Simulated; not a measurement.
# How well the gap of AlP (F-43m) can be computed, part 3 of 3

Aim: a best estimate of the quasiparticle gap of AlP (F-43m), with each correction and its cost laid out.

Density functionals, hybrids, G0W0, plane waves, PAW. Known limits of the many-body steps: not at the basis limit; coarse k mesh.

So far. Step 11 (G0W0@PBE, 4×4×4 mesh, 122 empty bands, screening to 120 …): Against the run with 6×6×6 mesh, 122 empty bands, screening to 120 eV, PAW set soft_1 files, the gap moves by −0.04 eV, while the start moved by −0.02 eV. Step 12 (G0W0@HSE06, 6×6×6 mesh, 122 empty bands, screening to …): Against the run with 6×6×6 mesh, 122 empty bands, screening to 120 eV, PAW set soft_1 files on PBE, the gap moves by +0.33 eV, while the start moved by +0.69 eV.

In doubt: masses and optical values from hybrid runs of this build are listed as unsure (step 12), which bears on the screening that GW takes from such a start.

## (13) G0W0@PBE, 6×6×6 mesh, 122 empty bands, screening to 120 eV, plasmon pole, PAW set soft_1 files

A plasmon pole stands in for the full frequency dependence of the screening; this run shows what that costs in accuracy.

This step: G0W0 on PBE, plane waves, PAW; PAW set soft_1.

input.yaml reads:

```yaml
crystal:
  lattice:
    - [0.0, 2.736483713, 2.736483713]
    - [2.736483713, 0.0, 2.736483713]
    - [2.736483713, 2.736483713, 0.0]
  atoms:
    - { symbol: Al, position: [0.0, 0.0, 0.0] }
    - { symbol: P, position: [0.75, 0.75, 0.75] }
kpoints:
  mp_grid: { grid: [6, 6, 6] }
hamiltonian:
  xc: pbe
  pseudopotentials: { kind: paw, paw: { folder: soft_1 } }
scf:
  occupations: { method: fixed }
gw:
  n_empty_bands: 122
  ecut_chi: 120
  qp_bands: [v2, c2]
  qp_kpoints: band_edges
  screening: { model: godby_needs }
```

Run with:

```sh
$ dft run input.yaml --threads 3 --pin off --max-ram 92160MiB --backend cuda --events-out ev --progress --plain --runs-dir out --devices 1 --max-vram 13GiB
```

Numbers of over 12 decimals in the logs are rounded to 6 here.

What it wrote:

```text
GPUs: using 1 of 1 available (devices: 1).
[...]
GPU FFT provider: cuFFT
GPU libraries: cuBLAS 13.8.2, cuFFT 12.4.0, cuSOLVER 12.3.4
Crystal: 2 atoms, lattice volume = 40.983 Å³
Basis set: ecut = 420 eV, 821 PW (Γ)
Bands: 8, of which v1, the nominal top of the filled ones, is band 4 counted from 1 (3 counted from 0)
Symmetry: 24 space group operations
[...]
k-points: 16 of 216 (time reversal used)
[...]
1     6      9.9496    -6.3186    -4.4825   -11.2008  0.7732    10.3509    10.3494  root
[...]
12     3      2.8844   -15.6099     2.2192   -12.6954  0.7562     2.1813     2.1891  root
    12     4      2.8844   -15.6099     2.2192   -12.6954  0.7562     2.1813     2.1891  root
    12     5      6.5613    -5.3173    -3.6184    -9.0374  0.7940     6.6630     6.6629  root
    12     6      7.4389    -6.1548    -3.7559   -10.1658  0.7899     7.6945     7.6940  root
[key lines of the parts left out:]
SCF converged after 6 iterations
Free energy (F): -1294.433554 eV
Fermi energy:    4.968858 eV
```

Wall time 16 s (1 × NVIDIA H100 80GB HBM3 (shared by 6 runs) with 3 threads of AMD EPYC 7R13 (Zen 3), shared host); peak memory 1.2 GiB.

This step gave:

* bands summed: 126
* plasmon-pole fit frequency: 16.41 eV
* RPA ε∞ on this mesh (eigenvalues): 8.327, 8.327, 8.327
* plane waves in the screening matrix: 113
* G0W0 gap on the mesh: 2.261 eV
* k of the valence top: 0, 0, 0
* k of the conduction bottom: 0, -0.5, -0.5
* starting gap on the mesh: 1.592 eV
* least direct G0W0 gap on the computed points: 4.166 eV

Against the run with 6×6×6 mesh, 122 empty bands, screening to 120 eV, PAW set soft_1 files, the gap moves by −0.04 eV.

## (14) G0W0@PBE, 6×6×6 mesh, 122 empty bands, screening to 120 eV, hard PAW files

Other atomic data (hard PAW) test the pseudisation: the cutoff goes from 420 to 900 eV and the valence electrons from 8 to 16, which opens shells that were frozen.

This step: G0W0 on PBE, plane waves, PAW.

input.yaml, the sections that differ from step 13:

```yaml
hamiltonian:
  xc: pbe
  pseudopotentials: { kind: paw, source: dft }
gw:
  n_empty_bands: 122
  ecut_chi: 120
  qp_bands: [v2, c2]
  qp_kpoints: band_edges
  screening: { model: contour_deformation }
# crystal, kpoints, scf: as in step 13
```

What it wrote:

```text
GPUs: using 1 of 1 available (devices: 1).
[...]
GPU FFT provider: cuFFT
GPU libraries: cuBLAS 13.8.2, cuFFT 12.4.0, cuSOLVER 12.3.4
Crystal: 2 atoms, lattice volume = 40.983 Å³
Basis set: ecut = 900 eV, 2565 PW (Γ)
Bands: 12, of which v1, the nominal top of the filled ones, is band 8 counted from 1 (7 counted from 0)
Symmetry: 24 space group operations
[...]
k-points: 16 of 216 (time reversal used)
[...]
1    10     10.7862    -6.3288    -4.5730   -11.2191  0.7630    11.1050    11.1034  root
[...]
12     7      3.7198   -15.6254     2.1767   -12.7139  0.7431     2.9758     2.9851  root
    12     8      3.7198   -15.6254     2.1767   -12.7139  0.7431     2.9758     2.9851  root
    12     9      7.3999    -5.3251    -3.6647    -9.0534  0.7917     7.4636     7.4635  root
    12    10      8.2774    -6.1284    -3.8410   -10.1563  0.7875     8.4647     8.4643  root
[key lines of the parts left out:]
SCF converged after 6 iterations
Free energy (F): -3188.010192 eV
Fermi energy:    5.808532 eV
```

Elapsed: 15 s, on 1 × NVIDIA H100 80GB HBM3 (shared by 6 runs) with 3 threads; peak memory 1.1 GiB.

Numbers from this step:

```
bands summed                                 : 130
RPA ε∞ on this mesh (eigenvalues)            : 8.362, 8.362, 8.362
plane waves in the screening matrix          : 113
G0W0 gap on the mesh                         : 2.281 eV
k of the valence top                         : 0, 0, 0
k of the conduction bottom                   : 0, -0.5, -0.5
starting gap on the mesh                     : 1.591 eV
least direct G0W0 gap on the computed points : 4.136 eV
```

Against the run with 6×6×6 mesh, 122 empty bands, screening to 120 eV, PAW set soft_1 files, the gap moves by −0.02 eV.

## (15) G0W0@LDA, 6×6×6 mesh, 122 empty bands, screening to 120 eV, PAW set soft_1 files

This step: G0W0 on LDA, plane waves, PAW; PAW set soft_1.

input.yaml, as its differences from that of step 14:

```diff
@@ -11,4 +11,4 @@
 hamiltonian:
-  xc: pbe
-  pseudopotentials: { kind: paw, source: dft }
+  xc: lda
+  pseudopotentials: { kind: paw, paw: { folder: soft_1 }, xc_functional: pbe }
 scf:
```

What it wrote:

```text
GPUs: using 1 of 1 available (devices: 1).
[...]
GPU FFT provider: cuFFT
GPU libraries: cuBLAS 13.8.2, cuFFT 12.4.0, cuSOLVER 12.3.4
Crystal: 2 atoms, lattice volume = 40.983 Å³
Basis set: ecut = 420 eV, 821 PW (Γ)
Bands: 8, of which v1, the nominal top of the filled ones, is band 4 counted from 1 (3 counted from 0)
Symmetry: 24 space group operations
[...]
k-points: 16 of 216 (time reversal used)
[...]
1     6      9.6829    -6.3555    -4.6230   -11.4838  0.7585    10.1925    10.1882  root
[...]
12     3      2.6899   -15.5828     2.1266   -12.8693  0.7393     2.0971     2.1030  root
    12     4      2.6899   -15.5828     2.1266   -12.8693  0.7393     2.0971     2.1030  root
    12     5      6.2460    -5.3568    -3.7011    -9.3501  0.7886     6.5390     6.5382  root
    12     6      7.1214    -6.1809    -3.8531   -10.4557  0.7845     7.5448     7.5430  root
[key lines of the parts left out:]
SCF converged after 6 iterations
Free energy (F): -1240.026577 eV
Fermi energy:    4.790763 eV
```

It took 13 s on 1 × NVIDIA H100 80GB HBM3 (shared by 6 runs) with 3 threads; peak memory 1 GiB; 13 s of CPU time.

Numbers from this step:

```
bands summed                                 : 126
RPA ε∞ on this mesh (eigenvalues)            : 8.875, 8.875, 8.875
plane waves in the screening matrix          : 113
G0W0 gap on the mesh                         : 2.249 eV
k of the valence top                         : 0, 0, 0
k of the conduction bottom                   : 0, -0.5, -0.5
starting gap on the mesh                     : 1.455 eV
least direct G0W0 gap on the computed points : 4.094 eV
```

Against the run with 6×6×6 mesh, 122 empty bands, screening to 120 eV, PAW set soft_1 files on HSE06, the gap moves by −0.39 eV, while the start moved by −0.82 eV.

## (16) The ladder

Times are wall times on 1 × NVIDIA H100 80GB HBM3 (shared by 6 runs) with 3 threads of AMD EPYC 7R13 (Zen 3), shared host, good to a factor of about two. G0W0 rows are gaps on the mesh, lowered by the amount that the mesh misses the start's edges, a rough step that assumes the same correction there.

```
                                   level  gap (eV)  least direct gap (eV)   time
                                     PBE      1.60                   3.25  7.3 s
                                     LDA      1.46                   3.04  6.4 s
                                   HSE06      2.29                   4.21   17 s
                                    PBE0      2.99                   4.92   11 s
                                DDH-PBE0      2.26                   4.06   13 s
               G0W0@PBE (43 empty bands)      2.10                      -  9.4 s
              G0W0@PBE (122 empty bands)      2.31                      -   18 s
              G0W0@PBE (263 empty bands)      2.39                      -   25 s
       G0W0@PBE (122 empty bands, 4×4×4)      2.26                      -   13 s
            G0W0@HSE06 (122 empty bands)      2.64                      -   33 s
G0W0@PBE (122 empty bands, plasmon pole)      2.26                      -   16 s
    G0W0@PBE (122 empty bands, hard PAW)      2.28                      -   15 s
              G0W0@LDA (122 empty bands)      2.25                      -   13 s
```

## (17) Adding up the best estimate

```
                                                                   term      eV  running total (eV)
                                             G0W0 on the mesh, top rung   2.387               2.387
to the limit, by a line in one over the bands through the two top rungs  +0.073               2.460
```

Changes that are not added in, each against a run with equal bands and cutoff:

```
                                                 change     eV
the coarser 4×4×4 mesh (change of the correction alone)  −0.02
                                            start HSE06  +0.33
                plasmon pole in place of full frequency  −0.04
                                         hard PAW files  −0.02
                                              start LDA  −0.06
```

## (18) Summary of results

* PBE gap: 1.60 eV, indirect
* HSE06: 2.29 eV
* PBE0: 2.99 eV
* DDH-PBE0: 2.26 eV
* G0W0, top rung on the mesh: 2.39 eV
* best estimate, G0W0@PBE: 2.46 eV
* GW settings of the top rung: 6×6×6 mesh, 263 empty bands, screening to 200 eV, PAW set soft_1 files
* known limits: one-shot GW, static lattice

In words: The best estimate for G0W0@PBE is 2.46 eV, indirect by PBE, against 1.60 eV at the start. The pair of rungs below gives a limit −0.03 eV away. Of the changes left open the largest, +0.33 eV, comes from starting at HSE06. Among the functionals HSE06 comes nearest: −0.17 eV from the estimate. DDH-PBE0 is about as near. That ranking leans on the start chosen for G0W0. The RPA ε∞ on the GW mesh averages 8.3 against 8.1 from perturbation theory, which takes a denser mesh of its own and holds the xc response as well. All runs took 3.6 min, 67 % of it in G0W0.

[Paths, hosts, dates, memory and timing lines, banners, echoed tables and standing remarks are left out of the program output.]

[Logs are printed without paths, hosts, clocks, repeated set-up lines and the standing remarks that a program may print on its own settings, such as how far it seeks lower states.]

[Runs of the session that timed out or met a known fault of the program may be left out.]

[Cells called generated may have been cut or substituted from an entry of the Crystallography Open Database or the Materials Project.]

[Hosts, paths, dates, database ids (printed as entryN), source tags and the programs' standing remarks are cut or masked in the printed files.]
